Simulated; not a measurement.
**V_O in Al2O3 (R-3c), charge +2**

One charge state (+2) of a vacancy in Al2O3 (R-3c), run in a cell of 90 host atoms with 1 O taken out.

Method: plane-wave PAW DFT, PBEsol; relaxation and single points of a defect supercell at fixed charge in a uniform background.

## (1) Set-up

The cell holds 89 atoms: 36 Al and 53 O. Its edges and angles: a = 8.268 Å, b = 8.268 Å, c = 13.013 Å, α = 90.0°, β = 90.0°, γ = 120.0°. It derives from Al2O3 (space group R-3c). Nearest the centre at fractional (0.537, 0.435, 0.417): Al27 at 1.86 Å, Al35 at 1.86 Å, Al14 at 1.97 Å, Al5 at 1.97 Å, O63 at 2.53 Å, O38 at 2.53 Å, O50 at 2.62 Å, O49 at 2.62 Å. The cell carries charge +2.

Screening for the image-charge correction: ε∞ = (3.29, 3.29, 3.26), ε0 = (9.66, 9.66, 11.75), from a response run on this crystal (DFPT, PBEsol) at that run's own cell.

The cell's shortest repeat is 8.3 Å.

## (2) Relaxing the atoms, PBEsol

Each atom starts 0.05 Å or so off its site in a random direction: a symmetric start keeps its symmetry, and would miss off-centre moves and Jahn–Teller distortions. Forces are taken at one point at (¼, ¼, ¼). The cell holds 2 electrons fewer than the neutral one, with a uniform background that keeps it neutral on the whole.

Input file qp2.relax/input.yaml:

```yaml
crystal:
  lattice:
    - [7.15995799, 4.13380367, 0.0]
    - [-7.15995799, 4.13380367, 0.0]
    - [0.0, 0.0, 13.01286761]
  atoms:
    - { symbol: Al, position: [0.0, 0.0, 0.6479532] }
    - { symbol: Al, position: [0.0, 0.33333333, 0.98128653] }
    - { symbol: Al, position: [0.0, 0.66666667, 0.31461986] }
    - { symbol: Al, position: [0.33333333, 0.0, 0.98128653] }
    - { symbol: Al, position: [0.33333333, 0.33333333, 0.31461986] }
    - { symbol: Al, position: [0.33333333, 0.66666667, 0.6479532] }
    - { symbol: Al, position: [0.66666667, 0.0, 0.31461986] }
    - { symbol: Al, position: [0.66666667, 0.33333333, 0.6479532] }
    - { symbol: Al, position: [0.66666667, 0.66666667, 0.98128653] }
    - { symbol: Al, position: [0.0, 0.0, 0.8520468] }
    - { symbol: Al, position: [0.0, 0.33333333, 0.18538014] }
    - { symbol: Al, position: [0.0, 0.66666667, 0.51871347] }
    - { symbol: Al, position: [0.33333333, 0.0, 0.18538014] }
    - { symbol: Al, position: [0.33333333, 0.33333333, 0.51871347] }
    - { symbol: Al, position: [0.33333333, 0.66666667, 0.8520468] }
    - { symbol: Al, position: [0.66666667, 0.0, 0.51871347] }
    - { symbol: Al, position: [0.66666667, 0.33333333, 0.8520468] }
    - { symbol: Al, position: [0.66666667, 0.66666667, 0.18538014] }
    - { symbol: Al, position: [0.0, 0.0, 0.1479532] }
    - { symbol: Al, position: [0.0, 0.33333333, 0.48128653] }
    - { symbol: Al, position: [0.0, 0.66666667, 0.81461986] }
    - { symbol: Al, position: [0.33333333, 0.0, 0.48128653] }
    - { symbol: Al, position: [0.33333333, 0.33333333, 0.81461986] }
    - { symbol: Al, position: [0.33333333, 0.66666667, 0.1479532] }
    - { symbol: Al, position: [0.66666667, 0.0, 0.81461986] }
    - { symbol: Al, position: [0.66666667, 0.33333333, 0.1479532] }
    - { symbol: Al, position: [0.66666667, 0.66666667, 0.48128653] }
    - { symbol: Al, position: [0.0, 0.0, 0.3520468] }
    - { symbol: Al, position: [0.0, 0.33333333, 0.68538014] }
    - { symbol: Al, position: [0.0, 0.66666667, 0.01871347] }
    - { symbol: Al, position: [0.33333333, 0.0, 0.68538014] }
    - { symbol: Al, position: [0.33333333, 0.33333333, 0.01871347] }
    - { symbol: Al, position: [0.33333333, 0.66666667, 0.3520468] }
    - { symbol: Al, position: [0.66666667, 0.0, 0.01871347] }
    - { symbol: Al, position: [0.66666667, 0.33333333, 0.3520468] }
    - { symbol: Al, position: [0.66666667, 0.66666667, 0.68538014] }
    - { symbol: O, position: [0.23138944, 0.1019439, 0.08333333] }
    - { symbol: O, position: [0.23138944, 0.43527723, 0.41666667] }
    - { symbol: O, position: [0.23138944, 0.76861056, 0.75] }
    - { symbol: O, position: [0.56472277, 0.1019439, 0.41666667] }
    - { symbol: O, position: [0.56472277, 0.43527723, 0.75] }
    - { symbol: O, position: [0.56472277, 0.76861056, 0.08333333] }
    - { symbol: O, position: [0.8980561, 0.1019439, 0.75] }
    - { symbol: O, position: [0.8980561, 0.43527723, 0.08333333] }
    - { symbol: O, position: [0.8980561, 0.76861056, 0.41666667] }
    - { symbol: O, position: [0.12944554, 0.23138944, 0.91666667] }
    - { symbol: O, position: [0.12944554, 0.56472277, 0.25] }
    - { symbol: O, position: [0.12944554, 0.8980561, 0.58333333] }
    - { symbol: O, position: [0.46277887, 0.23138944, 0.25] }
    - { symbol: O, position: [0.46277887, 0.56472277, 0.58333333] }
    - { symbol: O, position: [0.46277887, 0.8980561, 0.91666667] }
    - { symbol: O, position: [0.7961122, 0.23138944, 0.58333333] }
    - { symbol: O, position: [0.7961122, 0.56472277, 0.91666667] }
    - { symbol: O, position: [0.7961122, 0.8980561, 0.25] }
    - { symbol: O, position: [0.2038878, 0.1019439, 0.75] }
    - { symbol: O, position: [0.2038878, 0.43527723, 0.08333333] }
    - { symbol: O, position: [0.2038878, 0.76861056, 0.41666667] }
    - { symbol: O, position: [0.53722113, 0.1019439, 0.08333333] }
    - { symbol: O, position: [0.53722113, 0.76861056, 0.75] }
    - { symbol: O, position: [0.87055446, 0.1019439, 0.41666667] }
    - { symbol: O, position: [0.87055446, 0.43527723, 0.75] }
    - { symbol: O, position: [0.87055446, 0.76861056, 0.08333333] }
    - { symbol: O, position: [0.23138944, 0.12944554, 0.41666667] }
    - { symbol: O, position: [0.23138944, 0.46277887, 0.75] }
    - { symbol: O, position: [0.23138944, 0.7961122, 0.08333333] }
    - { symbol: O, position: [0.56472277, 0.12944554, 0.75] }
    - { symbol: O, position: [0.56472277, 0.46277887, 0.08333333] }
    - { symbol: O, position: [0.56472277, 0.7961122, 0.41666667] }
    - { symbol: O, position: [0.8980561, 0.12944554, 0.08333333] }
    - { symbol: O, position: [0.8980561, 0.46277887, 0.41666667] }
    - { symbol: O, position: [0.8980561, 0.7961122, 0.75] }
    - { symbol: O, position: [0.1019439, 0.2038878, 0.25] }
    - { symbol: O, position: [0.1019439, 0.53722113, 0.58333333] }
    - { symbol: O, position: [0.1019439, 0.87055446, 0.91666667] }
    - { symbol: O, position: [0.43527723, 0.2038878, 0.58333333] }
    - { symbol: O, position: [0.43527723, 0.53722113, 0.91666667] }
    - { symbol: O, position: [0.43527723, 0.87055446, 0.25] }
    - { symbol: O, position: [0.76861056, 0.2038878, 0.91666667] }
    - { symbol: O, position: [0.76861056, 0.53722113, 0.25] }
    - { symbol: O, position: [0.76861056, 0.87055446, 0.58333333] }
    - { symbol: O, position: [0.1019439, 0.23138944, 0.58333333] }
    - { symbol: O, position: [0.1019439, 0.56472277, 0.91666667] }
    - { symbol: O, position: [0.1019439, 0.8980561, 0.25] }
    - { symbol: O, position: [0.43527723, 0.23138944, 0.91666667] }
    - { symbol: O, position: [0.43527723, 0.56472277, 0.25] }
    - { symbol: O, position: [0.43527723, 0.8980561, 0.58333333] }
    - { symbol: O, position: [0.76861056, 0.23138944, 0.25] }
    - { symbol: O, position: [0.76861056, 0.56472277, 0.58333333] }
    - { symbol: O, position: [0.76861056, 0.8980561, 0.91666667] }
  host:
    repeats: [1, 1, 1]
    atoms:
      - { symbol: Al, position: [0.0, 0.0, 0.6479532] }
      - { symbol: Al, position: [0.0, 0.33333333, 0.98128653] }
      # ... 88 more atoms of the perfect host
total_charge: 2
basis:
  ecutwfc: 420
  xc_grid: 2
hamiltonian:
  xc: pbesol
  pseudopotentials: { kind: paw, paw: { folder: soft_1 }, xc_functional: pbe }
kpoints:
  mp_grid: { grid: [1, 1, 1], shift: [0.25, 0.25, 0.25] }
scf:
  occupations: { method: fixed }
  max_iter: 80
output:
  forces: true
  charged_corrections:
    epsilon: [3.29, 3.29, 3.26]
    static_epsilon: [9.66, 9.66, 11.75]
    defect_position: [0.537221, 0.435277, 0.416667]
relax:
  f_tol: 0.02
  max_steps: 80
  random_displacement: { amplitude: 0.05, seed: 6623 }
checkpoint:
  write: "../qp2.relax.run"
  compress: false
  write_wavefunctions: true
  write_every: 100000
```

On the command line:

```console
> dft run input.yaml --threads 4 --pin off --max-ram 7536MiB --backend cpu --events-out ev --progress --plain --runs-dir out
```

Numbers of over 12 decimals in the logs are rounded to 6 here.

Output:

```text
[... repeated set-up lines and file paths are left out, and long positions are rounded to six places ...]
Engine: dft, aarch64-unknown-linux-gnu
Pseudopotentials: kind: paw
Pseudopotential: Al, paw, valence charge 3, recommended cutoff 420 eV (normal), soft_1/Al.paw
Pseudopotential: O, paw, valence charge 6, recommended cutoff 420 eV (normal), soft_1/O.paw
Functional definition: PBEsol
  exchange = pbesol_x
  correlation = pbesol_c
Crystal: 89 atoms, lattice volume = 770.306 Å³
Basis set: ecut = 420 eV, 15025 PW (Γ), exchange–correlation on 120×120×180 points (8 copies of the dense FFT grid, shifted against one another)
Bands: 301, of which v1, the nominal top of the filled ones, is band 212 counted from 1 (211 counted from 0)
Symmetry: 1 space group operations
k-points: 1
Non-local potential: Al, projectors of the file, l = 0: 2, l = 1: 2, l = 2: 1
Non-local potential: O, projectors of the file, l = 0: 2, l = 1: 2, l = 2: 1
PAW form: soft (Blöchl's): semilocal exchange-correlation on the pseudo side does not see the compensation charge
PAW frozen core: Al, regenerated for the run's functional, and the local potential with it (the file was generated under x = pbe(κ = 0.804, μ = 0.219515), c = pbe(β = 0.066725))
PAW frozen core: O, regenerated for the run's functional, and the local potential with it (the file was generated under x = pbe(κ = 0.804, μ = 0.219515), c = pbe(β = 0.066725))
PAW one-centre angular grid: Al, 110 points (default); XC on 64 Gauss nodes
PAW one-centre angular grid: O, 110 points (default); XC on 64 Gauss nodes
Initial density: superposition of atomic densities (chi_scale 0.1, normalization cell, long waves kept (reshape's long-wave potential 0.28 eV rms))
Initial wavefunctions: pseudopotential atomic-orbital guess
Functional: x = pbesol(κ = 0.804, μ = 0.123457), c = pbesol(β = 0.046)
SCF iter   1: F=—  HF=-48797.642700 eV  |F-HF|=—  |Δ(HF+E_count)|=         —  Δρ=1.27e-1  dr2=1.24e2  ethr=3.10e-3  ⟨swp⟩=5.0  Hψ=901  notcnv=0  defer=87
preconditioner: auto → Resta (q_TF=auto, 2.470 Å⁻¹)  ε∞=3.3  [insulator: Δε(μ)=3.536 eV  Ē_g=18.255 eV  n_scr=196 (ndim 8)  ℏωp=27.5 eV  f_vac=0.000  ε∞_Penn≈3.3]
SCF iter   2: F=—  HF=-48763.828205 eV  |F-HF|=—  |Δ(HF+E_count)|=    3.38e1  Δρ=4.30e-2  dr2=7.51e0  ethr=3.10e-3  ⟨swp⟩=3.0  Hψ=528  notcnv=0  defer=86
SCF iter   3: F=—  HF=-48762.130547 eV  |F-HF|=—  |Δ(HF+E_count)|=    1.70e0  Δρ=2.16e-2  dr2=1.93e0  ethr=1.77e-3  ⟨swp⟩=2.0  Hψ=311  notcnv=0  defer=87
SCF iter   4: F=—  HF=-48761.790876 eV  |F-HF|=—  |Δ(HF+E_count)|=   3.40e-1  Δρ=4.96e-3  dr2=2.39e-1  ethr=4.56e-4  ⟨swp⟩=3.0  Hψ=425  notcnv=0  defer=87
SCF iter   5: F=—  HF=-48761.797078 eV  |F-HF|=—  |Δ(HF+E_count)|=   6.20e-3  Δρ=2.06e-2  dr2=8.69e0  ethr=5.63e-5  ⟨swp⟩=3.0  Hψ=472  notcnv=0  defer=87  recentre
SCF iter   6: F=—  HF=-48761.760744 eV  |F-HF|=—  |Δ(HF+E_count)|=   3.63e-2  Δρ=2.07e-3  dr2=4.14e-2  ethr=5.63e-5  ⟨swp⟩=2.0  Hψ=378  notcnv=0  defer=87
SCF iter   7: F=—  HF=-48761.770414 eV  |F-HF|=—  |Δ(HF+E_count)|=   9.67e-3  Δρ=1.76e-3  dr2=7.82e-2  ethr=9.75e-6  ⟨swp⟩=3.0  Hψ=379  notcnv=0  defer=87
SCF iter   8: F=—  HF=-48761.765500 eV  |F-HF|=—  |Δ(HF+E_count)|=   4.91e-3  Δρ=1.55e-3  dr2=4.10e-2  ethr=9.75e-6  ⟨swp⟩=2.0  Hψ=311  notcnv=0  defer=87
SCF iter   9: F=—  HF=-48761.764829 eV  |F-HF|=—  |Δ(HF+E_count)|=   6.71e-4  Δρ=1.36e-3  dr2=3.60e-2  ethr=9.68e-6  ⟨swp⟩=1.0  Hψ=216  notcnv=0  defer=85
SCF iter  10: F=—  HF=-48761.764215 eV  |F-HF|=—  |Δ(HF+E_count)|=   6.14e-4  Δρ=1.27e-3  dr2=3.29e-2  ethr=8.49e-6  ⟨swp⟩=1.0  Hψ=216  notcnv=0  defer=85
SCF iter  11: F=—  HF=-48761.762328 eV  |F-HF|=—  |Δ(HF+E_count)|=   1.89e-3  Δρ=1.02e-3  dr2=2.12e-2  ethr=7.77e-6  ⟨swp⟩=1.0  Hψ=216  notcnv=0  defer=85
SCF iter  12: F=—  HF=-48761.760480 eV  |F-HF|=—  |Δ(HF+E_count)|=   1.85e-3  Δρ=6.26e-4  dr2=8.04e-3  ethr=5.00e-6  ⟨swp⟩=2.0  Hψ=217  notcnv=0  defer=85
SCF iter  13: F=—  HF=-48761.760838 eV  |F-HF|=—  |Δ(HF+E_count)|=   3.58e-4  Δρ=3.03e-4  dr2=1.49e-3  ethr=1.90e-6  ⟨swp⟩=2.0  Hψ=376  notcnv=0  defer=85
SCF iter  14: F=—  HF=-48761.760755 eV  |F-HF|=—  |Δ(HF+E_count)|=   8.27e-5  Δρ=1.20e-4  dr2=2.17e-4  ethr=3.52e-7  ⟨swp⟩=2.0  Hψ=376  notcnv=0  defer=85
SCF iter  15: F=—  HF=-48761.760741 eV  |F-HF|=—  |Δ(HF+E_count)|=   1.35e-5  Δρ=5.97e-5  dr2=6.06e-5  ethr=5.12e-8  ⟨swp⟩=2.0  Hψ=217  notcnv=0  defer=85
SCF iter  16: F=-48761.760736 eV  HF=-48761.760736 eV  |F-HF|=8.72e-7  |Δ(HF+E_count)|=   5.00e-6  Δρ=7.04e-6  dr2=1.01e-6  ethr=2.36e-9  ⟨swp⟩=3.0  Hψ=703  notcnv=0
SCF 1 converged in 16 iterations: F = -48761.760736 eV  dr2 = 1.01e-6
  greatest PAW one-centre occupation: 0.860 electrons in one spin orbital (limit 2), on the O atom at site 87 (counted from 0), in its partial waves of l = 0
relax step   1: F+E_penalty+E_count = -48761.76073552 eV  Δ(F+E_penalty+E_count) = +0.000e0 eV  max|allowed force component| = 3.193e0 eV/Å  Δτ_max = 0.0000 Å  (16 SCF iters, dr2 threshold 1.00e-5 eV, accepted)
[... the SCF cycles and remarks between the steps are left out from here to the last step ...]
relax step   2: F+E_penalty+E_count = -48764.94700136 eV  Δ(F+E_penalty+E_count) = -3.186e0 eV  max|allowed force component| = 1.816e0 eV/Å  Δτ_max = 0.1480 Å  (6 SCF iters, dr2 threshold 1.00e-4 eV, accepted)
relax step   3: F+E_penalty+E_count = -48766.20885220 eV  Δ(F+E_penalty+E_count) = -1.262e0 eV  max|allowed force component| = 1.043e0 eV/Å  Δτ_max = 0.2000 Å  (6 SCF iters, dr2 threshold 1.00e-4 eV, accepted)
relax step   4: F+E_penalty+E_count = -48766.57993011 eV  Δ(F+E_penalty+E_count) = -3.711e-1 eV  max|allowed force component| = 1.551e-1 eV/Å  Δτ_max = 0.0615 Å  (5 SCF iters, dr2 threshold 1.00e-4 eV, accepted)
relax step   5: F+E_penalty+E_count = -48766.58675836 eV  Δ(F+E_penalty+E_count) = -6.828e-3 eV  max|allowed force component| = 1.988e-2 eV/Å  Δτ_max = 0.0064 Å  (5 SCF iters, dr2 threshold 1.50e-6 eV, accepted)
iter 1 solved again at ethr=9.88e-11 eV; its pass at ethr=3.10e-3 eV (dr2=4.19e-7 eV) is discarded
SCF iter   1: F=—  HF=-48766.586113 eV  |F-HF|=—  |Δ(HF+E_count)|=         —  Δρ=8.75e-6  dr2=4.16e-7  ethr=9.88e-11  ⟨swp⟩=1.0  Hψ=681  notcnv=0  defer=84
SCF iter   2: F=—  HF=-48766.586758 eV  |F-HF|=—  |Δ(HF+E_count)|=   6.46e-4  Δρ=4.14e-6  dr2=1.05e-7  ethr=9.80e-11  ⟨swp⟩=2.0  Hψ=429  notcnv=0  defer=84
SCF iter   3: F=-48766.586758 eV  HF=-48766.586758 eV  |F-HF|=1.57e-9  |Δ(HF+E_count)|=   1.45e-8  Δρ=1.89e-6  dr2=2.48e-8  ethr=2.36e-11  ⟨swp⟩=3.0  Hψ=676  notcnv=0
SCF 6 converged in 3 iterations: F = -48766.586758 eV  dr2 = 2.48e-8
relax step   6: F+E_penalty+E_count = -48766.58675848 eV  Δ(F+E_penalty+E_count) = -1.173e-7 eV  max|allowed force component| = 1.983e-2 eV/Å  Δτ_max = 0.0000 Å  (3 SCF iters, accepted)
NSCF: frozen V_eff on 1 k-points
the band table was solved once a step of the walk had ended and its energy, with any forces and stress, was formed, with the checks that follow a solve (1560 applications of the Hamiltonian). They found nothing against the state; [...]
SCF converged after 3 iterations
Free energy (F): -48766.586758 eV
Harris-Foulkes:  -48766.586758 eV  (|F-HF|=1.57e-9)
Internal energy: -48766.586758 eV  (E = F + TS)
E sigma→0 (E₀):  -48766.586758 eV
Fermi energy:    7.343946 eV
--- Per-component energies (eV) ---
  E_band       = 446.757231
  E_kinetic    = 10020.186385
  E_local      = -17817.994227  (includes V_loc(G=0)·N_el)
  E_nonlocal   = 3122.903320
  E_hartree    = 6774.458351
  E_xc         = -5173.260815
  E_vxc        = -5972.950641  (∫ρ·V_xc dr)
  E_paw        = -24789.104026  (= ΣΔE_a)
  E_vpaw       = -2454.347202  (= ΣTr[D̂ρ^β])
  E_aug_tail   = 0.041841  (compensation charges beyond the density's cutoff)
  E_ewald      = -20906.376853
  E_core_change = 2.559266  (= ΣΔE_core)
  E_smearing   = -0.000000  (= −TS)
  E_closure    = -0.000000  (closes the sum)
  E_deformation_potential = 36.860754  (in the stress; not in F)
  Σ components = -48766.586758   (vs F -48766.586758, Δ=0.00e0)
--- Forces (eV/Å), atoms counted from 1 ---
  atom   1  Al     0.00334487     0.00380563    -0.01210560
  atom   2  Al     0.00165633    -0.00182146     0.00420183
  [... 2 atoms left out ...]
  atom   5  Al    -0.00571315    -0.00469116     0.00060759
  [... 8 atoms left out ...]
  atom  14  Al    -0.00063525    -0.00465492    -0.00565060
  [... 12 atoms left out ...]
  atom  27  Al    -0.00543575    -0.00707623    -0.01229235
  [... 7 atoms left out ...]
  atom  35  Al     0.00201587    -0.00619275     0.01026854
  [... 2 atoms left out ...]
  atom  38  O      0.00106388     0.00193135    -0.00606796
  [... 10 atoms left out ...]
  atom  49  O      0.00988464    -0.00131672    -0.01231093
  atom  50  O     -0.00819254     0.00491355     0.01390594
  [... 12 atoms left out ...]
  atom  63  O      0.00161386     0.00344155     0.00496380
  [... 11 atoms left out ...]
  atom  75  O      0.00853559     0.00477326     0.00503997
  [... 12 atoms left out ...]
  atom  88  O      0.01397436    -0.00614134     0.01780270
  [... 1 atom left out ...]
  max |Σ_I F_I| component: 4.61e-6 eV/Å
--- Charged-cell corrections in eV (Makov–Payne, q = +2.000 e, ε = [9.660, 9.660, 11.750]) ---
  F (periodic)     = -48766.586758  (uncorrected; the corrections below are reported, never added to it)
  E_corr1          = +0.813266  (monopole, q²α_M/2ε̄L, of the cell on which ε is isotropic)
  F Makov-Payne    = -48765.773492  (F + E_corr1; no measured alignment; for a localised charge, not one spread in a band: unchecked)
  no potential alignment in this run, which stands beside a crystal: run the host's input off dft write-host-input, and read the two finished runs by dft place-levels (neither reads a slab, a wire or a sheet, whose cell leaves a vacuum)
--- Band table (eV) ---
  k-point 0: bands = ["-11.4412", "-11.1642", "-11.1098", "-11.0595", [... 293 left out ...] "20.4935", "20.5473", "20.5655", "20.5916"]
--- Relaxed structure (6 steps of the walk, 6 accepted, 0 SCFs on fresh bases) ---
  F+E_penalty+E_count = -48766.58675848 eV   max|allowed force component| = 1.983e-2 eV/Å
  atoms:
    - { symbol: Al, position: [0.000128, 0.001490, 0.652852] }
    - { symbol: Al, position: [-0.001585, 0.332054, 0.979056] }
    [... 2 atoms left out ...]
    - { symbol: Al, position: [0.315600, 0.322330, 0.304819] }
    [... 8 atoms left out ...]
    - { symbol: Al, position: [0.315686, 0.327395, 0.528799] }
    [... 12 atoms left out ...]
    - { symbol: Al, position: [0.686363, 0.700676, 0.493635] }
    [... 7 atoms left out ...]
    - { symbol: Al, position: [0.686223, 0.319480, 0.339966] }
    [... 2 atoms left out ...]
    - { symbol: O, position: [0.243854, 0.435185, 0.417970] }
    [... 10 atoms left out ...]
    - { symbol: O, position: [0.466648, 0.234915, 0.254939] }
    - { symbol: O, position: [0.466618, 0.566127, 0.578981] }
    [... 12 atoms left out ...]
    - { symbol: O, position: [0.244338, 0.143536, 0.415694] }
    [... 11 atoms left out ...]
    - { symbol: O, position: [0.439840, 0.214129, 0.577972] }
    [... 12 atoms left out ...]
    - { symbol: O, position: [0.766659, 0.567986, 0.578759] }
    [... 1 atom left out ...]
```

Run time: 66 s. Hardware: 4 threads of Arm Neoverse V1, shared host; peak memory 1.5 GiB.

Relaxation path:

```csv
step,energy less that of the first step (eV),largest force component (eV/Å)
1,0.0000,3.1928
2,-3.1863,1.8163
3,-4.4481,1.0425
4,-4.8192,0.1551
5,-4.8260,0.0199
6,-4.8260,0.0198
```

The atoms that moved most (Å, from the sites as typed, ahead of the random displacement, the mean shift of all atoms taken out):

```csv
atom,dx,dy,dz,length
Al35,0.242,0.022,-0.159,0.290
Al27,-0.100,0.220,0.159,0.289
Al5,-0.046,-0.121,-0.129,0.183
Al14,-0.081,-0.100,0.129,0.182
O87,0.081,-0.042,-0.066,0.112
O63,-0.006,0.110,-0.015,0.111
O80,-0.074,0.047,0.067,0.110
O38,0.092,0.049,0.015,0.106
```

The largest force component ends at 0.0198 eV/Å, within the tolerance of 0.02 eV/Å. The energy fell by 4.83 eV, counted from the randomly displaced start.

Neighbours of the ideal centre at the end:

```csv
atom,distance (Å)
Al35,2.147
Al27,2.152
Al5,2.153
Al14,2.155
O63,2.417
O38,2.425
O49,2.559
O50,2.570
```

(Part 1 of 2 ends here.)

[Logs are printed without paths, hosts, clocks, repeated set-up lines and the standing remarks that a program may print on its own settings, such as how far it seeks lower states.]

[Hosts, paths, dates, database ids (printed as entryN), source tags and the programs' standing remarks are cut or masked in the printed files.]

[A defect's name tells the site on which it was built; relaxed atoms can leave that site.]

[For some hosts the program warned that the k-mesh of the response run may be too coarse for force constants and the static dielectric constant; such warnings are not shown here.]
